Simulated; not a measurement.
# Muon sites in Rb2MoO4

Wanted: stable muon positions in Rb2MoO4, their energies and their couplings to electrons and nuclei. The muon is a hydrogen atom in the runs.

Method: DFT, PBE, plane-wave PAW, PAW set soft_1, spin-polarised where the cell is neutral, scalar-relativistic.

### 1. Set-up

The cell holds 15 atoms: 2 Mo, 4 Rb, 8 O and 1 H. Cell: a = 6.253 Å, b = 7.132 Å, c = 7.842 Å, α = 112.9°, β = 90.0°, γ = 64.0°. It derives from Rb2MoO4. Nearest the centre at fractional (0.436, 0.482, 0.432): H15 at 0.00 Å, O13 at 2.40 Å, O11 at 2.42 Å, O14 at 2.49 Å, Mo2 at 2.49 Å, Rb4 at 2.50 Å, O10 at 2.58 Å, Mo1 at 2.66 Å. The cell carries charge +1.

### 2. Start at (0.436, 0.482, 0.432), cell charge +1

The muon is put into a void, 2.40 Å from the nearest atom. The cell has one electron fewer, as for a bare positive muon.

The input, input.yaml:

```yaml
crystal:
  lattice:
    - [0.0, -6.253, 0.0]
    - [6.4105, -3.1265, 0.0]
    - [-3.39335292, 0.0, 7.06980339]
  atoms:
    - { symbol: Mo, position: [0.174, 0.652, 0.773] }
    - { symbol: Mo, position: [0.826, 0.348, 0.227] }
    - { symbol: Rb, position: [0.848, 0.304, 0.731] }
    - { symbol: Rb, position: [0.152, 0.696, 0.269] }
    - { symbol: Rb, position: [0.515, 0.97, 0.763] }
    - { symbol: Rb, position: [0.485, 0.03, 0.237] }
    - { symbol: O, position: [0.098, 0.282, 0.074] }
    - { symbol: O, position: [0.38, 0.718, 0.926] }
    - { symbol: O, position: [0.902, 0.718, 0.926] }
    - { symbol: O, position: [0.62, 0.282, 0.074] }
    - { symbol: O, position: [0.084, 0.832, 0.649] }
    - { symbol: O, position: [0.916, 0.168, 0.351] }
    - { symbol: O, position: [0.336, 0.328, 0.623] }
    - { symbol: O, position: [0.664, 0.672, 0.377] }
    - { symbol: H, position: [0.43649, 0.48249, 0.43195] }
total_charge: 1
kpoints:
  mp_grid: { grid: [2, 2, 2] }
scf:
  lower_state_search: "off"
  occupations: { method: fermi_dirac, width: 0.02 }
hamiltonian:
  xc: pbe
  pseudopotentials: { kind: paw, paw: { folder: soft_1 } }
output:
  forces: true
# [... lines on directions and stored grids left out ...]
relax:
  f_tol: 0.03
  max_steps: 35
```

Command:

```console
$ dft run input.yaml --threads 4 --pin off --max-ram 8192MiB --backend cpu --events-out ev --progress --plain --runs-dir out
```

Numbers of over 12 decimals in the logs are rounded to 6 here.

The program printed:

```text
Engine: dft, aarch64-unknown-linux-gnu
Pseudopotentials: kind: paw
Pseudopotential: Mo, paw, valence charge 14, recommended cutoff 420 eV (normal), soft_1/Mo.paw
Pseudopotential: Rb, paw, valence charge 9, recommended cutoff 420 eV (normal), soft_1/Rb.paw
Pseudopotential: O, paw, valence charge 6, recommended cutoff 420 eV (normal), soft_1/O.paw
Pseudopotential: H, paw, valence charge 1, recommended cutoff 420 eV (normal), soft_1/H.paw
Functional definition: PBE
  parameter kappa = 0.804
  parameter beta = 0.066725
  exchange = pbe_x(kappa = kappa, mu = beta*pi^2/3)
  correlation = pbe_c(beta = beta)
Crystal: 15 atoms, lattice volume = 283.392 Å³
Basis set: ecut = 420 eV, 5517 PW (Γ), exchange–correlation on 90×96×108 points (8 copies of the dense FFT grid, shifted against one another)
Bands: 71, of which v1, the nominal top of the filled ones, is band 56 counted from 1 (55 counted from 0)
Symmetry: 1 space group operations
Space group: P1 (ITA 1), of the structure as read, at distance tolerance 6.6e-5 Å
k-points: 8
Non-local potential: Mo, projectors of the file, l = 0: 3, l = 1: 2, l = 2: 2, l = 3: 1
Non-local potential: Rb, projectors of the file, l = 0: 3, l = 1: 2, l = 2: 2
Non-local potential: O, projectors of the file, l = 0: 2, l = 1: 2, l = 2: 1
Non-local potential: H, projectors of the file, l = 0: 2, l = 1: 1
PAW form: soft (Blöchl's): semilocal exchange-correlation on the pseudo side does not see the compensation charge
PAW one-centre angular grid: Mo, 590 points (default); XC on 64 Gauss nodes
PAW one-centre angular grid: Rb, 110 points (default); XC on 64 Gauss nodes
PAW one-centre angular grid: O, 110 points (default); XC on 64 Gauss nodes
PAW one-centre angular grid: H, 110 points (default); XC on 64 Gauss nodes
Initial density: superposition of atomic densities (chi_scale 0.1, normalization cell, long waves kept (reshape's long-wave potential 0.08 eV rms))
Initial wavefunctions: pseudopotential atomic-orbital guess
Functional: x = pbe(κ = 0.804, μ = 0.219515), c = pbe(β = 0.066725)
SCF iter   1: F=—  HF=-27557.459698 eV  |F-HF|=—  |Δ(HF+E_count)|=         —  Δρ=7.99e-2  dr2=4.02e1  ethr=3.10e-3  ⟨swp⟩=6.0  Hψ=2210  notcnv=0  defer=7
preconditioner: auto → Resta (q_TF=auto, 2.337 Å⁻¹)  ε∞=3.7  [insulator: Δε(μ)=0.910 eV  Ē_g=12.670 eV  σ=0.020 eV  W_gap=1.00  n_scr=64 (ndim 8)  ℏωp=20.7 eV  f_vac=0.000  D(μ)=0.00/eV (n_scr^D=0)  ε∞_Penn≈3.7]
SCF iter   2: F=—  HF=-27549.890561 eV  |F-HF|=—  |Δ(HF+E_count)|=    7.57e0  Δρ=3.73e-2  dr2=9.01e0  ethr=3.10e-3  ⟨swp⟩=3.0  Hψ=1304  notcnv=0  defer=79
SCF iter   3: F=—  HF=-27547.759917 eV  |F-HF|=—  |Δ(HF+E_count)|=    2.13e0  Δρ=1.01e-2  dr2=3.83e-1  ethr=3.10e-3  ⟨swp⟩=3.0  Hψ=1027  notcnv=0  defer=80
[...]
relax step  10: F+E_penalty+E_count = -27552.63495514 eV  Δ(F+E_penalty+E_count) = -7.425e-2 eV  max|allowed force component| = 8.802e-1 eV/Å  Δτ_max = 0.1624 Å  (7 SCF iters, dr2 threshold 1.00e-4 eV, accepted)
relax step  15: F+E_penalty+E_count = -27552.91600917 eV  Δ(F+E_penalty+E_count) = +1.193e-2 eV  max|allowed force component| = 5.523e-1 eV/Å  Δτ_max = 0.1181 Å  (9 SCF iters, dr2 threshold 1.89e-6 eV, rejected (line search))
relax step  19: F+E_penalty+E_count = -27552.94151434 eV  Δ(F+E_penalty+E_count) = -2.137e-4 eV  max|allowed force component| = 7.794e-3 eV/Å  Δτ_max = 0.0115 Å  (7 SCF iters, accepted)
NSCF: frozen V_eff on 8 k-points
[...]
SCF converged after 7 iterations
Free energy (F): -27552.941514 eV
Harris-Foulkes:  -27552.941514 eV  (|F-HF|=1.64e-8)
Internal energy: -27552.941514 eV  (E = F + TS)
E sigma→0 (E₀):  -27552.941514 eV
Fermi energy:    5.548101 eV
[...]
--- Forces (eV/Å), atoms counted from 1 ---
  atom   1  Mo    -0.00759267     0.00779524    -0.00058950
  atom   2  Mo     0.00562350     0.00169032     0.00736854
  atom   3  Rb     0.00142799    -0.00408507    -0.00027521
  atom   4  Rb    -0.00351405    -0.00335674     0.00042925
  atom   5  Rb    -0.00091069     0.00171646     0.00092607
  atom   6  Rb    -0.00032413     0.00155897    -0.00146301
  atom   7  O      0.00135206    -0.00258842    -0.00018676
  atom   8  O      0.00016635     0.00029676    -0.00078464
[...]
atom  12  O     -0.00424524     0.00009259     0.00132805
  atom  13  O      0.00142829    -0.00173392    -0.00118027
  atom  14  O     -0.00209076    -0.00306965    -0.00364161
  atom  15  H      0.00359211     0.00408880     0.00053971
  max |Σ_I F_I| component: 1.89e-5 eV/Å
--- Band table (eV; the first three rows and the last of 8) ---
  k-point 0: bands = [... 52 lower, 3.1229, 3.3532, 3.4378, 3.5576, 7.5250, 7.6957, 8.2231, 8.4274, ... 11 higher]
  k-point 1: bands = [... 52 lower, 3.1526, 3.3505, 3.4093, 3.5620, 7.5430, 7.7137, 8.2678, 8.3942, ... 11 higher]
  k-point 2: bands = [... 52 lower, 3.1021, 3.3653, 3.5089, 3.5563, 7.6010, 7.7732, 8.3469, 8.4351, ... 11 higher]
  k-point 7: bands = [... 52 lower, 3.1652, 3.3287, 3.4734, 3.5364, 7.5752, 7.8492, 8.2614, 8.4589, ... 11 higher]
--- Relaxed structure (19 steps of the walk, 17 accepted, 0 SCFs on fresh bases) ---
  F+E_penalty+E_count = -27552.94151434 eV   max|allowed force component| = 7.794e-3 eV/Å
  atoms:
    - { symbol: Mo, position: [0.199907, 0.659922, 0.756010] }
    - { symbol: Mo, position: [0.773572, 0.376403, 0.237730] }
    - { symbol: Rb, position: [0.867845, 0.317650, 0.766398] }
    - { symbol: Rb, position: [0.120487, 0.704326, 0.247213] }
    - { symbol: Rb, position: [0.531681, 0.987221, 0.746719] }
    - { symbol: Rb, position: [0.481506, 0.010034, 0.208910] }
    - { symbol: O, position: [0.062960, 0.286394, 0.114250] }
    - { symbol: O, position: [0.389979, 0.733599, 0.899375] }
    - { symbol: O, position: [0.952260, 0.695336, 0.894018] }
    - { symbol: O, position: [0.597956, 0.308611, 0.070599] }
    - { symbol: O, position: [0.092960, 0.836823, 0.637925] }
    - { symbol: O, position: [0.787853, 0.235111, 0.390800] }
    - { symbol: O, position: [0.392321, 0.345260, 0.587024] }
    - { symbol: O, position: [0.629705, 0.681095, 0.368027] }
    - { symbol: H, position: [0.555497, 0.304706, 0.506953] }
```

The job ended after 38 s (4 threads of Arm Neoverse V2, shared host; peak memory 0.82 GiB).

The steps of the relaxation:

```tsv
step	energy less that of the first step (eV)	largest force component (eV/Å)
1	0.0000	2.7358
2	-1.3156	0.7503
3	-1.7471	0.7300
4	-2.3113	1.4259
5	-3.2945	2.6829
6	-4.3640	1.2949
7	-4.7054	0.8362
8	-4.7972	0.7046
9	-4.8282	0.9802
10	-4.9025	0.8802
11	-5.0164	0.6934
12	-5.1210	0.4952
13	-5.1889	0.3949
14	-5.1955	0.1311
15	-5.1835	0.5523
16	-5.2075	0.1218
17	-5.2067	0.0999
18	-5.2088	0.0411
19	-5.2090	0.0078
```

Relaxation steps 15, 17 were tried and not accepted.

The atoms that moved most (Å):

```tsv
atom	dx	dy	dz	length
H15	-1.394	-0.188	0.530	1.503
O12	0.295	0.591	0.281	0.718
O13	0.233	-0.406	-0.254	0.533
O7	-0.108	0.205	0.285	0.367
O9	-0.037	-0.243	-0.226	0.334
Rb3	-0.033	-0.167	0.250	0.302
Mo2	0.146	0.239	0.076	0.290
O8	0.190	-0.111	-0.188	0.290
```

The relaxed structure:

```xyz
15
Lattice="0.0000 -6.2530 0.0000 6.4105 -3.1265 0.0000 -3.3934 0.0000 7.0698" Properties=species:S:1:pos:R:3 pbc="T T T"
Mo    1.6650   -3.3133    5.3448
Mo    1.6062   -6.0140    1.6807
Rb   -0.5644   -6.4198    5.4183
Rb    3.6762   -2.9555    1.7477
Rb    3.7947   -6.4111    5.2792
Rb   -0.6446   -3.0422    1.4770
O     1.4482   -1.2891    0.8077
O     1.6508   -4.7321    6.3584
O     1.4237   -8.1285    6.3205
O     1.7388   -4.7039    0.4991
O     3.1997   -3.1976    4.5100
O     0.1811   -5.6615    2.7629
O     0.2213   -3.5326    4.1501
O     3.1173   -6.0670    2.6019
H     0.2330   -4.4262    3.5841
```

Nearest to the muon at the end: O 1.06 Å, O 1.48 Å, Mo 2.53 Å, Rb 2.67 Å, Rb 2.82 Å, Mo 2.83 Å. The second moment of the nuclear dipoles gives a zero-field width Δ of 0.068 μs⁻¹.

### 3. Start at (0.436, 0.482, 0.432), neutral cell

The muon is put into a void, 2.40 Å from the nearest atom. The cell keeps the electron, as for muonium.

Changes to input.yaml since step 2:

```diff
@@ -20,4 +20,5 @@
     - { symbol: O, position: [0.664, 0.672, 0.377] }
-    - { symbol: H, position: [0.43649, 0.48249, 0.43195] }
-total_charge: 1
+    - { symbol: H, position: [0.43649, 0.48249, 0.43195], spin: 0.8 }
+magnetization:
+  spin_polarized: true
 kpoints:
```

The program printed:

```text
[...]
Crystal: 15 atoms, lattice volume = 283.392 Å³
Basis set: ecut = 420 eV, 5517 PW (Γ), exchange–correlation on 90×96×108 points (8 copies of the dense FFT grid, shifted against one another)
Bands: 72, of which v1, the nominal top of the filled ones, is band 57 counted from 1 (56 counted from 0)
Symmetry: 1 space group operations
[...]
k-points: 8
[...]
Starting moments: Σ|m| = 0.8 μB on 1 of 15 sites
[...]
SCF iter   1: F=—  HF=-27560.342134 eV  |F-HF|=—  |Δ(HF+E_count)|=         —  Δρ=4.95e-2 (↑4.95e-2 ↓4.81e-2)  dr2=6.68e1  dr2_m=2.99e-2  M=1.000 μB ∫|m|=1.011 μB  β_m=1.00  ethr=3.10e-3  ⟨swp⟩=6.7  Hψ=4679  notcnv=0  defer=13
[...]
spin=Collinear: Resta preconditioning applied to the charge; magnetization (m = ρ↑ − ρ↓) channel mixes plain (no charge-response kernel on spin).
[...]
--- Relaxed structure (7 steps of the walk, 7 accepted, 0 SCFs on fresh bases) ---
  F+E_penalty+E_count = -27544.66123832 eV   max|allowed force component| = 1.317e-2 eV/Å
  atoms:
    - { symbol: Mo, position: [0.167952, 0.647476, 0.771739] }
    - { symbol: Mo, position: [0.820753, 0.352943, 0.223108] }
    - { symbol: Rb, position: [0.841475, 0.310840, 0.743629] }
    - { symbol: Rb, position: [0.145757, 0.688196, 0.250068] }
    - { symbol: Rb, position: [0.511221, 0.972594, 0.756671] }
    - { symbol: Rb, position: [0.476691, 0.026910, 0.236519] }
    - { symbol: O, position: [0.081269, 0.280707, 0.069549] }
    - { symbol: O, position: [0.371681, 0.710592, 0.912411] }
    - { symbol: O, position: [0.905682, 0.719025, 0.922749] }
    - { symbol: O, position: [0.617065, 0.289549, 0.082343] }
    - { symbol: O, position: [0.074358, 0.817721, 0.642116] }
    - { symbol: O, position: [0.922198, 0.180308, 0.351077] }
    - { symbol: O, position: [0.308288, 0.342029, 0.626734] }
    - { symbol: O, position: [0.685531, 0.659023, 0.366629] }
    - { symbol: H, position: [0.506569, 0.484577, 0.476607] }
[key lines of the parts left out:]
SCF converged after 8 iterations
Magnetization: 1.0000 μB (57.0000 up, 56.0000 down)
Free energy (F): -27544.661238 eV
Fermi energy:    5.200844 eV
```

Elapsed: 28 s, on 4 threads; peak memory 0.9 GiB; 1.8 min of CPU time.

The steps of the relaxation:

```tsv
step	energy less that of the first step (eV)	largest force component (eV/Å)
1	0.0000	2.5278
2	-0.8771	0.5731
3	-0.9357	0.2231
4	-0.9492	0.1172
5	-0.9507	0.1072
6	-0.9535	0.0362
7	-0.9540	0.0132
```

The atoms that moved most (Å):

```tsv
atom	dx	dy	dz	length
H15	-0.138	-0.445	0.316	0.563
O13	0.077	0.129	0.026	0.153
Rb4	0.014	0.063	-0.134	0.149
O11	-0.068	0.105	-0.049	0.134
O14	-0.048	-0.094	-0.073	0.129
O8	-0.001	0.075	-0.096	0.122
O7	0.007	0.109	-0.031	0.113
O12	0.079	-0.077	0.001	0.110
```

Final coordinates:

```xyz
15
Lattice="0.0000 -6.2530 0.0000 6.4105 -3.1265 0.0000 -3.3934 0.0000 7.0698" Properties=species:S:1:pos:R:3 pbc="T T T"
Mo    1.5319   -3.0745    5.4560
Mo    1.5055   -6.2356    1.5773
Rb   -0.5308   -6.2336    5.2573
Rb    3.5631   -3.0631    1.7679
Rb    3.6672   -6.2375    5.3495
Rb   -0.6301   -3.0649    1.6721
O     1.5635   -1.3858    0.4917
O     1.4591   -4.5458    6.4506
O     1.4781   -7.9113    6.5237
O     1.5767   -4.7638    0.5821
O     3.0631   -3.0216    4.5396
O    -0.0355   -6.3302    2.4820
O     0.0658   -2.9971    4.4309
O     2.9806   -6.3471    2.5920
H     1.4891   -4.6826    3.3695
```

Nearest to the muon at the end: O 2.37 Å, Mo 2.37 Å, O 2.41 Å, O 2.45 Å, O 2.57 Å, Mo 2.63 Å. The cell's moment is 1.00 μB; no contact coupling was obtained.

### 4. Start at (0.023, 0.255, 0.174), cell charge +1

The muon is put 1.03 Å from its nearest atom, a rough guess at a bonding site. The cell has one electron fewer, as for a bare positive muon.

Changes to input.yaml since step 3:

```diff
@@ -20,5 +20,4 @@
     - { symbol: O, position: [0.664, 0.672, 0.377] }
-    - { symbol: H, position: [0.43649, 0.48249, 0.43195], spin: 0.8 }
-magnetization:
-  spin_polarized: true
+    - { symbol: H, position: [0.02309, 0.25524, 0.17413] }
+total_charge: 1
 kpoints:
@@ -33,3 +32,2 @@
   forces: true
-# [... lines on directions and stored grids left out ...]
 relax:
```

The program printed:

```text
[...]
Crystal: 15 atoms, lattice volume = 283.392 Å³
Basis set: ecut = 420 eV, 5517 PW (Γ), exchange–correlation on 90×96×108 points (8 copies of the dense FFT grid, shifted against one another)
Bands: 71, of which v1, the nominal top of the filled ones, is band 56 counted from 1 (55 counted from 0)
Symmetry: 1 space group operations
[...]
k-points: 8
[...]
SCF iter   1: F=—  HF=-27550.471358 eV  |F-HF|=—  |Δ(HF+E_count)|=         —  Δρ=7.87e-2  dr2=3.54e1  ethr=3.10e-3  ⟨swp⟩=6.2  Hψ=2386  notcnv=0  defer=10
[...]
SCF iter   8: F=-27541.819117 eV  HF=-27541.819118 eV  |F-HF|=1.07e-6  |Δ(HF+E_count)|=   1.76e-5  Δρ=2.85e-5  dr2=4.52e-6  ethr=2.01e-8  ⟨swp⟩=4.9  Hψ=1934  notcnv=0
SCF 1 converged in 8 iterations: F = -27541.819117 eV  dr2 = 4.52e-6
[...]
atom  15  H     -0.02218459    -0.00610931    -0.00440624
  max |Σ_I F_I| component: 7.60e-5 eV/Å
--- Relaxed structure (15 steps of the walk, 13 accepted, 0 SCFs on fresh bases) ---
  F+E_penalty+E_count = -27552.98454490 eV   max|allowed force component| = 2.473e-2 eV/Å
  atoms:
    - { symbol: Mo, position: [0.155603, 0.680231, 0.788734] }
    - { symbol: Mo, position: [0.808870, 0.348371, 0.235079] }
    - { symbol: Rb, position: [0.819181, 0.344878, 0.763753] }
    - { symbol: Rb, position: [0.139174, 0.696310, 0.261590] }
    - { symbol: Rb, position: [0.530475, 0.988545, 0.750553] }
    - { symbol: Rb, position: [0.496409, 0.034207, 0.269896] }
    - { symbol: O, position: [0.102090, 0.230517, 0.069739] }
    - { symbol: O, position: [0.329615, 0.792859, 0.942968] }
    - { symbol: O, position: [0.899238, 0.730767, 0.931557] }
    - { symbol: O, position: [0.596957, 0.302500, 0.101875] }
    - { symbol: O, position: [0.054272, 0.834662, 0.649461] }
    - { symbol: O, position: [0.866527, 0.197790, 0.374893] }
    - { symbol: O, position: [0.335054, 0.378270, 0.650256] }
    - { symbol: O, position: [0.695007, 0.646749, 0.369311] }
    - { symbol: H, position: [0.194617, 0.048584, 0.014465] }
[key lines of the parts left out:]
SCF converged after 8 iterations
Free energy (F): -27552.984545 eV
Fermi energy:    5.538641 eV
```

Elapsed: 24 s, on 4 threads; peak memory 0.79 GiB; 88 s of CPU time.

[end of part 1 of 2]

[Logs are printed without paths, hosts, clocks, repeated set-up lines and the standing remarks that a program may print on its own settings, such as how far it seeks lower states.]

[Hosts, paths, dates, database ids (printed as entryN), source tags and the programs' standing remarks are cut or masked in the printed files.]
